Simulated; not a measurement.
# Cs_Al (0) in a 54-atom cell of AlN (F-43m)

One charge state (0) of a substitutional impurity in AlN (F-43m), run in a cell of 54 host atoms with 1 Al taken out and 1 Cs put in.

Main program and level: unnamed code; plane-wave PAW DFT, r2SCAN; relaxation and single points of a defect supercell.

**1. Starting point**

The cell holds 54 atoms: 26 Al, 27 N and 1 Cs. Cell: a = 9.269 Å, b = 9.269 Å, c = 9.269 Å, α = 60.0°, β = 60.0°, γ = 60.0°. It derives from AlN (space group F-43m). Nearest the centre at fractional (0.333, 0.667, 0.667): Cs35 at 0.00 Å, N34 at 1.89 Å, N30 at 1.89 Å, N18 at 1.89 Å, N36 at 1.89 Å, Al23 at 3.09 Å, Al31 at 3.09 Å, Al5 at 3.09 Å.

As a file:

```xyz
54
Lattice="0.0000 6.5542 6.5542 6.5542 0.0000 6.5542 6.5542 6.5542 0.0000" Properties=species:S:1:pos:R:3 pbc="T T T"
Al    0.0000    0.0000    0.0000
N     1.0924    1.0924    1.0924
Al    2.1847    2.1847    0.0000
N     3.2771    3.2771    1.0924
Al    4.3695    4.3695    0.0000
N     5.4618    5.4618    1.0924
Al    2.1847    0.0000    2.1847
N     3.2771    1.0924    3.2771
Al    4.3695    2.1847    2.1847
N     5.4618    3.2771    3.2771
Al    6.5542    4.3695    2.1847
N     7.6466    5.4618    3.2771
Al    4.3695    0.0000    4.3695
N     5.4618    1.0924    5.4618
Al    6.5542    2.1847    4.3695
N     7.6466    3.2771    5.4618
Al    8.7389    4.3695    4.3695
N     9.8313    5.4618    5.4618
Al    0.0000    2.1847    2.1847
N     1.0924    3.2771    3.2771
Al    2.1847    4.3695    2.1847
N     3.2771    5.4618    3.2771
Al    4.3695    6.5542    2.1847
N     5.4618    7.6466    3.2771
Al    2.1847    2.1847    4.3695
N     3.2771    3.2771    5.4618
Al    4.3695    4.3695    4.3695
N     5.4618    5.4618    5.4618
Al    6.5542    6.5542    4.3695
N     7.6466    7.6466    5.4618
Al    4.3695    2.1847    6.5542
N     5.4618    3.2771    7.6466
Al    6.5542    4.3695    6.5542
N     7.6466    5.4618    7.6466
Cs    8.7389    6.5542    6.5542
N     9.8313    7.6466    7.6466
Al    0.0000    4.3695    4.3695
N     1.0924    5.4618    5.4618
Al    2.1847    6.5542    4.3695
N     3.2771    7.6466    5.4618
Al    4.3695    8.7389    4.3695
N     5.4618    9.8313    5.4618
Al    2.1847    4.3695    6.5542
N     3.2771    5.4618    7.6466
Al    4.3695    6.5542    6.5542
N     5.4618    7.6466    7.6466
Al    6.5542    8.7389    6.5542
N     7.6466    9.8313    7.6466
Al    4.3695    4.3695    8.7389
N     5.4618    5.4618    9.8313
Al    6.5542    6.5542    8.7389
N     7.6466    7.6466    9.8313
Al    8.7389    8.7389    8.7389
N     9.8313    9.8313    9.8313
```

Known beforehand: the electronic dielectric constant, 4.64, and the static one, 8.51, computed on the host (DFPT, PBEsol, on the r2SCAN cell), and a cell off the functional's own equilibrium shifts the ionic part.

The cell's shortest repeat is 9.3 Å.

**2. Geometry, r2SCAN**

Each atom starts 0.05 Å or so off its site in a random direction: a symmetric start keeps its symmetry, and would miss off-centre moves and Jahn–Teller distortions. Forces are taken at one point at (¼, ¼, ¼).

File q0.relax/input.yaml:

```yaml
crystal:
  lattice:
    - [0.0, 6.55418986, 6.55418986]
    - [6.55418986, 0.0, 6.55418986]
    - [6.55418986, 6.55418986, 0.0]
  atoms:
    - { symbol: Al, position: [0.0, 0.0, 0.0] }
    - { symbol: "N", position: [0.08333333, 0.08333333, 0.08333333] }
    - { symbol: Al, position: [0.0, 0.0, 0.33333333] }
    - { symbol: "N", position: [0.08333333, 0.08333333, 0.41666667] }
    - { symbol: Al, position: [0.0, 0.0, 0.66666667] }
    - { symbol: "N", position: [0.08333333, 0.08333333, 0.75] }
    - { symbol: Al, position: [0.0, 0.33333333, 0.0] }
    - { symbol: "N", position: [0.08333333, 0.41666667, 0.08333333] }
    - { symbol: Al, position: [0.0, 0.33333333, 0.33333333] }
    - { symbol: "N", position: [0.08333333, 0.41666667, 0.41666667] }
    - { symbol: Al, position: [0.0, 0.33333333, 0.66666667] }
    - { symbol: "N", position: [0.08333333, 0.41666667, 0.75] }
    - { symbol: Al, position: [0.0, 0.66666667, 0.0] }
    - { symbol: "N", position: [0.08333333, 0.75, 0.08333333] }
    - { symbol: Al, position: [0.0, 0.66666667, 0.33333333] }
    - { symbol: "N", position: [0.08333333, 0.75, 0.41666667] }
    - { symbol: Al, position: [0.0, 0.66666667, 0.66666667] }
    - { symbol: "N", position: [0.08333333, 0.75, 0.75] }
    - { symbol: Al, position: [0.33333333, 0.0, 0.0] }
    - { symbol: "N", position: [0.41666667, 0.08333333, 0.08333333] }
    - { symbol: Al, position: [0.33333333, 0.0, 0.33333333] }
    - { symbol: "N", position: [0.41666667, 0.08333333, 0.41666667] }
    - { symbol: Al, position: [0.33333333, 0.0, 0.66666667] }
    - { symbol: "N", position: [0.41666667, 0.08333333, 0.75] }
    - { symbol: Al, position: [0.33333333, 0.33333333, 0.0] }
    - { symbol: "N", position: [0.41666667, 0.41666667, 0.08333333] }
    - { symbol: Al, position: [0.33333333, 0.33333333, 0.33333333] }
    - { symbol: "N", position: [0.41666667, 0.41666667, 0.41666667] }
    - { symbol: Al, position: [0.33333333, 0.33333333, 0.66666667] }
    - { symbol: "N", position: [0.41666667, 0.41666667, 0.75] }
    - { symbol: Al, position: [0.33333333, 0.66666667, 0.0] }
    - { symbol: "N", position: [0.41666667, 0.75, 0.08333333] }
    - { symbol: Al, position: [0.33333333, 0.66666667, 0.33333333] }
    - { symbol: "N", position: [0.41666667, 0.75, 0.41666667] }
    - { symbol: Cs, position: [0.33333333, 0.66666667, 0.66666667] }
    - { symbol: "N", position: [0.41666667, 0.75, 0.75] }
    - { symbol: Al, position: [0.66666667, 0.0, 0.0] }
    - { symbol: "N", position: [0.75, 0.08333333, 0.08333333] }
    - { symbol: Al, position: [0.66666667, 0.0, 0.33333333] }
    - { symbol: "N", position: [0.75, 0.08333333, 0.41666667] }
    - { symbol: Al, position: [0.66666667, 0.0, 0.66666667] }
    - { symbol: "N", position: [0.75, 0.08333333, 0.75] }
    - { symbol: Al, position: [0.66666667, 0.33333333, 0.0] }
    - { symbol: "N", position: [0.75, 0.41666667, 0.08333333] }
    - { symbol: Al, position: [0.66666667, 0.33333333, 0.33333333] }
    - { symbol: "N", position: [0.75, 0.41666667, 0.41666667] }
    - { symbol: Al, position: [0.66666667, 0.33333333, 0.66666667] }
    - { symbol: "N", position: [0.75, 0.41666667, 0.75] }
    - { symbol: Al, position: [0.66666667, 0.66666667, 0.0] }
    - { symbol: "N", position: [0.75, 0.75, 0.08333333] }
    - { symbol: Al, position: [0.66666667, 0.66666667, 0.33333333] }
    - { symbol: "N", position: [0.75, 0.75, 0.41666667] }
    - { symbol: Al, position: [0.66666667, 0.66666667, 0.66666667] }
    - { symbol: "N", position: [0.75, 0.75, 0.75] }
  host:
    repeats: [3, 3, 3]
    atoms:
      - { symbol: Al, position: [0.0, 0.0, 0.0] }
      - { symbol: "N", position: [0.25, 0.25, 0.25] }
basis:
  ecutwfc: 500
  xc_grid: 2
hamiltonian:
  xc: r2scan
  pseudopotentials: { kind: paw, paw: { folder: soft_1 } }
kpoints:
  mp_grid: { grid: [1, 1, 1], shift: [0.25, 0.25, 0.25] }
scf:
  occupations: { method: fixed }
  max_iter: 60
output:
  forces: true
  charged_corrections:
    epsilon: 4.64
    static_epsilon: 8.51
    defect_position: [0.333333, 0.666667, 0.666667]
relax:
  f_tol: 0.02
  max_steps: 80
  random_displacement: { amplitude: 0.05, seed: 3269 }
checkpoint:
  write: "../q0.relax.run"
  compress: false
  write_wavefunctions: true
  write_every: 100000
```

The run is started by

```sh
$ dft run input.yaml --threads 4 --pin off --max-ram 7536MiB --backend cpu --events-out ev --progress --plain --runs-dir out
```

Numbers of over 12 decimals in the logs are rounded to 6 here.

Log:

```text
[... repeated set-up lines and file paths are left out, and long positions are rounded to six places ...]
Engine: dft, aarch64-unknown-linux-gnu
Pseudopotentials: kind: paw
Pseudopotential: Al, paw, valence charge 3, recommended cutoff 500 eV (meta_gga), soft_1/Al.paw
Pseudopotential: N, paw, valence charge 5, recommended cutoff 500 eV (meta_gga), soft_1/N.paw
Pseudopotential: Cs, paw, valence charge 9, recommended cutoff 500 eV (meta_gga), soft_1/Cs.paw
Functional definition: r2SCAN
  parameter k0 = 0.174
  parameter k1 = 0.065
  parameter a1 = 4.9479
  exchange = r2scan_x(k0 = k0, k1 = k1, a1 = a1)
  correlation = r2scan_c
Crystal: 54 atoms, lattice volume = 563.102 Å³
Basis set: ecut = 500 eV, 14331 PW (Γ), exchange–correlation on 144×144×144 points (8 copies of the dense FFT grid, shifted against one another)
Bands: 165, of which v1, the nominal top of the filled ones, is band 111 counted from 1 (110 counted from 0)
Symmetry: 1 space group operations
k-points: 1
Non-local potential: Al, projectors of the file, l = 0: 2, l = 1: 2, l = 2: 1
Non-local potential: N, projectors of the file, l = 0: 2, l = 1: 2, l = 2: 1
Non-local potential: Cs, projectors of the file, l = 0: 3, l = 1: 2, l = 2: 2, l = 3: 2
PAW form: soft (Blöchl's): semilocal exchange-correlation on the pseudo side does not see the compensation charge
PAW frozen core: Al, regenerated for the run's functional (the file was generated under x = pbe(κ = 0.804, μ = 0.219515), c = pbe(β = 0.066725))
PAW frozen core: N, regenerated for the run's functional (the file was generated under x = pbe(κ = 0.804, μ = 0.219515), c = pbe(β = 0.066725))
PAW frozen core: Cs, regenerated for the run's functional (the file was generated under x = pbe(κ = 0.804, μ = 0.219515), c = pbe(β = 0.066725))
PAW one-centre angular grid: Al, 302 points (default); XC on 160 Gauss nodes
PAW one-centre angular grid: N, 302 points (default); XC on 160 Gauss nodes
PAW one-centre angular grid: Cs, 302 points (default); XC on 160 Gauss nodes
Initial density: superposition of atomic densities (chi_scale 0.1, normalization cell, long waves kept (reshape's long-wave potential 0.08 eV rms))
Initial wavefunctions: pseudopotential atomic-orbital guess
Functional: x = r2scan, c = r2scan; τ floored in thin density (d = 2e-4 eV/Å³)
SCF iter   1: F=—  HF=-30216.878765 eV  |F-HF|=—  |Δ(HF+E_count)|=         —  Δρ=1.37e-1  dr2=1.32e2  dr2_τ=1.54e1  ethr=3.10e-3  ⟨swp⟩=4.0  Hψ=570  notcnv=0  defer=52
preconditioner: auto → Resta (q_TF=auto, 2.336 Å⁻¹)  ε∞=3.4  [insulator: Δε(μ)=0.409 eV  Ē_g=15.119 eV  n_scr=112 (ndim 8)  ℏωp=23.2 eV  f_vac=0.000  ε∞_Penn≈3.4]
SCF iter   2: F=—  HF=-30184.639250 eV  |F-HF|=—  |Δ(HF+E_count)|=    3.22e1  Δρ=4.75e-2  dr2=9.58e0  dr2_τ=2.82e0  ethr=3.10e-3  ⟨swp⟩=3.0  Hψ=333  notcnv=0  defer=51
SCF iter   3: F=—  HF=-30186.863751 eV  |F-HF|=—  |Δ(HF+E_count)|=    2.22e0  Δρ=2.55e-2  dr2=2.47e0  dr2_τ=1.58e-1  ethr=3.10e-3  ⟨swp⟩=3.0  Hψ=268  notcnv=0  defer=49
SCF iter   4: F=—  HF=-30187.641229 eV  |F-HF|=—  |Δ(HF+E_count)|=   7.77e-1  Δρ=2.59e-2  dr2=3.33e0  dr2_τ=2.95e-1  ethr=1.11e-3  ⟨swp⟩=3.0  Hψ=232  notcnv=0  defer=52
SCF iter   5: F=—  HF=-30187.130094 eV  |F-HF|=—  |Δ(HF+E_count)|=   5.11e-1  Δρ=6.02e-3  dr2=1.62e-1  dr2_τ=1.11e-2  ethr=1.11e-3  ⟨swp⟩=3.0  Hψ=286  notcnv=0  defer=52
SCF iter   6: F=—  HF=-30187.112543 eV  |F-HF|=—  |Δ(HF+E_count)|=   1.76e-2  Δρ=4.00e-3  dr2=6.60e-2  dr2_τ=2.30e-3  ethr=7.28e-5  ⟨swp⟩=2.0  Hψ=201  notcnv=0  defer=52
SCF iter   7: F=—  HF=-30187.116112 eV  |F-HF|=—  |Δ(HF+E_count)|=   3.57e-3  Δρ=1.07e-2  dr2=4.99e-1  dr2_τ=1.90e-2  ethr=2.97e-5  ⟨swp⟩=3.0  Hψ=231  notcnv=0  defer=52  recentre
SCF iter   8: F=—  HF=-30187.109223 eV  |F-HF|=—  |Δ(HF+E_count)|=   6.89e-3  Δρ=2.08e-3  dr2=2.01e-2  dr2_τ=9.80e-4  ethr=2.97e-5  ⟨swp⟩=2.0  Hψ=229  notcnv=0  defer=52
SCF iter   9: F=—  HF=-30187.107539 eV  |F-HF|=—  |Δ(HF+E_count)|=   1.68e-3  Δρ=1.51e-3  dr2=1.04e-2  dr2_τ=3.50e-4  ethr=9.05e-6  ⟨swp⟩=2.0  Hψ=119  notcnv=0  defer=52
SCF iter  10: F=—  HF=-30187.106571 eV  |F-HF|=—  |Δ(HF+E_count)|=   9.68e-4  Δρ=4.74e-4  dr2=1.14e-3  dr2_τ=3.74e-5  ethr=4.68e-6  ⟨swp⟩=2.0  Hψ=119  notcnv=0  defer=52
SCF iter  11: F=—  HF=-30187.106413 eV  |F-HF|=—  |Δ(HF+E_count)|=   1.58e-4  Δρ=1.33e-3  dr2=7.53e-3  dr2_τ=2.69e-4  ethr=5.12e-7  ⟨swp⟩=2.0  Hψ=248  notcnv=0  defer=49  recentre
SCF iter  12: F=—  HF=-30187.106233 eV  |F-HF|=—  |Δ(HF+E_count)|=   1.80e-4  Δρ=2.32e-4  dr2=2.41e-4  dr2_τ=9.60e-6  ethr=5.12e-7  ⟨swp⟩=2.0  Hψ=117  notcnv=0  defer=49
SCF iter  13: F=—  HF=-30187.106227 eV  |F-HF|=—  |Δ(HF+E_count)|=   6.22e-6  Δρ=1.14e-4  dr2=5.71e-5  dr2_τ=3.21e-6  ethr=1.08e-7  ⟨swp⟩=2.0  Hψ=198  notcnv=0  defer=49
SCF iter  14: F=-30187.106222 eV  HF=-30187.106226 eV  |F-HF|=4.26e-6  |Δ(HF+E_count)|=   7.19e-7  Δρ=4.03e-5  dr2=7.80e-6  dr2_τ=3.65e-7  ethr=4.50e-9  ⟨swp⟩=3.0  Hψ=439  notcnv=0
SCF 1 converged in 14 iterations: F = -30187.106222 eV  dr2 = 7.80e-6
  greatest PAW one-centre occupation: 0.948 electrons in one spin orbital (limit 2), on the Cs atom at site 34 (counted from 0), in its partial waves of l = 0
relax step   1: F+E_penalty+E_count = -30187.10622157 eV  Δ(F+E_penalty+E_count) = +0.000e0 eV  max|allowed force component| = 8.593e0 eV/Å  Δτ_max = 0.0000 Å  (14 SCF iters, dr2 threshold 1.00e-5 eV, accepted)
[... the SCF cycles and remarks between the steps are left out from here to the last step ...]
relax step   2: F+E_penalty+E_count = -30194.03831763 eV  Δ(F+E_penalty+E_count) = -6.932e0 eV  max|allowed force component| = 5.184e0 eV/Å  Δτ_max = 0.1948 Å  (7 SCF iters, dr2 threshold 1.00e-4 eV, accepted)
relax step   3: F+E_penalty+E_count = -30197.53979765 eV  Δ(F+E_penalty+E_count) = -3.501e0 eV  max|allowed force component| = 2.290e0 eV/Å  Δτ_max = 0.1948 Å  (6 SCF iters, dr2 threshold 1.00e-4 eV, accepted)
relax step   4: F+E_penalty+E_count = -30198.71710836 eV  Δ(F+E_penalty+E_count) = -1.177e0 eV  max|allowed force component| = 4.415e-1 eV/Å  Δτ_max = 0.1964 Å  (7 SCF iters, dr2 threshold 1.00e-4 eV, accepted)
relax step   5: F+E_penalty+E_count = -30198.80194603 eV  Δ(F+E_penalty+E_count) = -8.484e-2 eV  max|allowed force component| = 2.353e-1 eV/Å  Δτ_max = 0.0529 Å  (6 SCF iters, dr2 threshold 1.22e-5 eV, accepted)
relax step   6: F+E_penalty+E_count = -30198.77482072 eV  Δ(F+E_penalty+E_count) = +2.713e-2 eV  max|allowed force component| = 7.906e-1 eV/Å  Δτ_max = 0.1497 Å  (7 SCF iters, dr2 threshold 3.46e-6 eV, rejected (line search))
relax step   7: F+E_penalty+E_count = -30198.82896229 eV  Δ(F+E_penalty+E_count) = -2.702e-2 eV  max|allowed force component| = 1.102e-1 eV/Å  Δτ_max = 0.0602 Å  (8 SCF iters, accepted)
relax step   8: F+E_penalty+E_count = -30198.83221558 eV  Δ(F+E_penalty+E_count) = -3.253e-3 eV  max|allowed force component| = 5.109e-2 eV/Å  Δτ_max = 0.0355 Å  (6 SCF iters, dr2 threshold 2.66e-6 eV, accepted)
relax step   9: F+E_penalty+E_count = -30198.82966574 eV  Δ(F+E_penalty+E_count) = +2.550e-3 eV  max|allowed force component| = 8.811e-2 eV/Å  Δτ_max = 0.0169 Å  (7 SCF iters, dr2 threshold 5.61e-7 eV, rejected (line search))
relax step  10: F+E_penalty+E_count = -30198.83341024 eV  Δ(F+E_penalty+E_count) = -1.195e-3 eV  max|allowed force component| = 2.411e-2 eV/Å  Δτ_max = 0.0065 Å  (7 SCF iters, accepted)
relax step  11: F+E_penalty+E_count = -30198.83338741 eV  Δ(F+E_penalty+E_count) = +2.283e-5 eV  max|allowed force component| = 4.121e-2 eV/Å  Δτ_max = 0.0043 Å  (5 SCF iters, rejected (line search))
SCF iter   1: F=—  HF=-30198.833650 eV  |F-HF|=—  |Δ(HF+E_count)|=         —  Δρ=8.84e-5  dr2=4.80e-5  dr2_τ=7.05e-5  ethr=2.05e-7  ⟨swp⟩=4.0  Hψ=328  notcnv=0  defer=52
SCF iter   2: F=—  HF=-30198.833429 eV  |F-HF|=—  |Δ(HF+E_count)|=   2.21e-4  Δρ=4.18e-5  dr2=8.65e-6  dr2_τ=4.25e-7  ethr=2.16e-8  ⟨swp⟩=2.0  Hψ=284  notcnv=0  defer=49
SCF iter   3: F=—  HF=-30198.833428 eV  |F-HF|=—  |Δ(HF+E_count)|=   1.58e-6  Δρ=1.72e-5  dr2=1.83e-6  dr2_τ=2.58e-7  ethr=3.90e-9  ⟨swp⟩=2.0  Hψ=227  notcnv=0  defer=49
SCF iter   4: F=—  HF=-30198.833427 eV  |F-HF|=—  |Δ(HF+E_count)|=   1.11e-7  Δρ=8.74e-6  dr2=5.15e-7  dr2_τ=6.55e-8  ethr=8.23e-10  ⟨swp⟩=2.0  Hψ=226  notcnv=0  defer=49
SCF iter   5: F=-30198.833427 eV  HF=-30198.833427 eV  |F-HF|=7.00e-9  |Δ(HF+E_count)|=   4.31e-8  Δρ=2.51e-6  dr2=2.40e-8  dr2_τ=2.34e-9  ethr=4.50e-11  ⟨swp⟩=3.0  Hψ=503  notcnv=0
SCF 12 converged in 5 iterations: F = -30198.833427 eV  dr2 = 2.40e-8
relax step  12: F+E_penalty+E_count = -30198.83342744 eV  Δ(F+E_penalty+E_count) = -1.720e-5 eV  max|allowed force component| = 1.067e-2 eV/Å  Δτ_max = 0.0020 Å  (5 SCF iters, accepted)
NSCF: frozen V_eff on 1 k-points
the band table was solved once a step of the walk had ended and its energy, with any forces and stress, was formed, with the checks that follow a solve (954 applications of the Hamiltonian). They found nothing against the state; [...]
iter 1 solved again at ethr=1.08e-11 eV; its pass at ethr=3.10e-3 eV (dr2=2.40e-8 eV) is discarded
SCF iter   1: F=—  HF=-30198.833427 eV  |F-HF|=—  |Δ(HF+E_count)|=         —  Δρ=2.51e-6  dr2=2.40e-8  dr2_τ=2.34e-9  ethr=1.08e-11  ⟨swp⟩=1.0  Hψ=459  notcnv=0
SCF iter   2: F=-30198.833427 eV  HF=-30198.833427 eV  |F-HF|=3.67e-9  |Δ(HF+E_count)|=   6.42e-9  Δρ=1.49e-6  dr2=8.75e-9  dr2_τ=3.51e-10  ethr=1.08e-11  ⟨swp⟩=3.0  Hψ=285  notcnv=0
SCF 13 converged in 2 iterations: F = -30198.833427 eV  dr2 = 8.75e-9
NSCF: frozen V_eff on 1 k-points
the band table was solved once a step of the walk had ended and its energy, with any forces and stress, was formed, with the checks that follow a solve (643 applications of the Hamiltonian). They found nothing against the state; [...]
SCF converged after 2 iterations
Free energy (F): -30198.833427 eV
Harris-Foulkes:  -30198.833427 eV  (|F-HF|=3.67e-9)
Internal energy: -30198.833427 eV  (E = F + TS)
E sigma→0 (E₀):  -30198.833427 eV
Fermi energy:    8.564009 eV
--- Per-component energies (eV) ---
  E_band       = 380.261198
  E_kinetic    = 4414.730911
  E_local      = -5714.821667  (includes V_loc(G=0)·N_el)
  E_nonlocal   = 1196.164502
  E_hartree    = 2145.479282
  E_xc         = -2742.022937
  E_vxc        = -3313.610833  (∫ρ·V_xc dr)
  E_paw        = -20948.855502  (= ΣΔE_a)
  E_vpaw       = -668.566531  (= ΣTr[D̂ρ^β])
  E_aug_tail   = -0.000125  (compensation charges beyond the density's cutoff)
  E_vtau       = 175.406438  (kinetic-family band-sum trace: ∫τ·v_τ [+ j·A + Jᵃ·Aᵃ] dr)
  E_ewald      = -8547.196711
  E_core_change = -2.311180  (= ΣΔE_core)
  E_smearing   = -0.000000  (= −TS)
  E_closure    = -0.000000  (closes the sum)
  Σ components = -30198.833427   (vs F -30198.833427, Δ=0.00e0)
--- Forces (eV/Å), atoms counted from 1 ---
  atom   1  Al     0.00068624     0.00257635    -0.00257038
  atom   2  N     -0.00219311    -0.00227799     0.00096802
  [... 2 atoms left out ...]
  atom   5  Al     0.00070929    -0.00104087    -0.00177173
  [... 7 atoms left out ...]
  atom  13  Al    -0.00175015     0.00608859    -0.00061359
  [... 4 atoms left out ...]
  atom  18  N      0.00077811    -0.00184147    -0.00587571
  [... 4 atoms left out ...]
  atom  23  Al    -0.00481701     0.00811658    -0.00455586
  [... 6 atoms left out ...]
  atom  30  N      0.00015870    -0.00778151     0.00034472
  atom  31  Al    -0.00120620    -0.00243627    -0.00012878
  [... 2 atoms left out ...]
  atom  34  N      0.00026497    -0.00328825     0.00004858
  atom  35  Cs    -0.00298878    -0.00122460     0.00149565
  atom  36  N      0.01059501    -0.00579266     0.00695467
  [... 16 atoms left out ...]
  atom  53  Al    -0.00155370    -0.00359318    -0.00235718
  [... 1 atom left out ...]
  max |Σ_I F_I| component: 2.48e-2 eV/Å
--- Band table (eV) ---
  k-point 0: bands = ["-13.9970", "-8.4746", "-8.4629", "-7.8152", [... 157 left out ...] "18.6328", "18.6817", "18.7325", "18.9919"]
--- Relaxed structure (12 steps of the walk, 9 accepted, 0 SCFs on fresh bases) ---
  F+E_penalty+E_count = -30198.83342744 eV   max|allowed force component| = 1.067e-2 eV/Å
  atoms:
    - { symbol: Al, position: [0.000492, -0.001904, 0.002854] }
    - { symbol: N, position: [0.083777, 0.083140, 0.085320] }
    [... 2 atoms left out ...]
    - { symbol: Al, position: [-0.014553, 0.012812, 0.672330] }
    [... 7 atoms left out ...]
    - { symbol: Al, position: [-0.005884, 0.659630, 0.021374] }
    [... 4 atoms left out ...]
    - { symbol: N, position: [0.019627, 0.763232, 0.788388] }
    [... 4 atoms left out ...]
    - { symbol: Al, position: [0.335875, -0.000699, 0.670300] }
    [... 6 atoms left out ...]
    - { symbol: N, position: [0.426959, 0.387094, 0.761356] }
    - { symbol: Al, position: [0.337204, 0.666345, -0.002159] }
    [... 2 atoms left out ...]
    - { symbol: N, position: [0.454057, 0.763188, 0.353944] }
    - { symbol: Cs, position: [0.288789, 0.711582, 0.623127] }
    - { symbol: N, position: [0.427509, 0.760954, 0.761889] }
    [... 16 atoms left out ...]
    - { symbol: Al, position: [0.663455, 0.666339, 0.671611] }
    [... 1 atom left out ...]
```

The job ended after 1.8 min (4 threads of Arm Neoverse V1, shared host; peak memory 1.2 GiB).

Relaxation path:

| step | energy less that of the first step (eV) | largest force component (eV/Å) |
| --- | --- | --- |
| 1 | 0.0000 | 8.5930 |
| 2 | -6.9321 | 5.1836 |
| 3 | -10.4336 | 2.2898 |
| 4 | -11.6109 | 0.4415 |
| 5 | -11.6957 | 0.2353 |
| 6 | -11.6686 | 0.7906 |
| 7 | -11.7227 | 0.1102 |
| 8 | -11.7260 | 0.0511 |
| 9 | -11.7234 | 0.0881 |
| 10 | -11.7272 | 0.0241 |
| 11 | -11.7272 | 0.0412 |
| 12 | -11.7272 | 0.0107 |

Relaxation steps 6, 9, 11 were tried and not accepted.

The atoms that moved most (Å, from the sites as typed, ahead of the random displacement, the mean shift of all atoms taken out):

| atom | dx | dy | dz | length |
| --- | --- | --- | --- | --- |
| Cs35 | 0.000 | -0.580 | 0.000 | 0.580 |
| N34 | -0.334 | -0.169 | 0.329 | 0.498 |
| N18 | 0.329 | -0.168 | -0.333 | 0.498 |
| N36 | 0.141 | 0.146 | 0.141 | 0.247 |
| N30 | -0.129 | 0.139 | -0.129 | 0.229 |
| Al51 | -0.087 | 0.099 | 0.085 | 0.157 |
| Al13 | 0.085 | 0.099 | -0.087 | 0.157 |
| Al33 | -0.116 | -0.062 | 0.009 | 0.132 |

The largest force component ends at 0.0107 eV/Å, within the tolerance of 0.02 eV/Å. The energy fell by 11.73 eV, counted from the randomly displaced start.

Neighbours of Cs35 at the end:

| atom | distance (Å) |
| --- | --- |
| N18 | 2.125 |
| N34 | 2.126 |
| N30 | 2.503 |
| N36 | 2.519 |
| Al21 | 2.837 |
| Al5 | 2.837 |
| Al33 | 2.841 |
| Al17 | 2.841 |

(Continued in part 2 of 2.)

[Logs are printed without paths, hosts, clocks, repeated set-up lines and the standing remarks that a program may print on its own settings, such as how far it seeks lower states.]

[Hosts, paths, dates, database ids (printed as entryN), source tags and the programs' standing remarks are cut or masked in the printed files.]

[A defect's name tells the site on which it was built; relaxed atoms can leave that site.]

[For some hosts the program warned that the k-mesh of the response run may be too coarse for force constants and the static dielectric constant; such warnings are not shown here.]
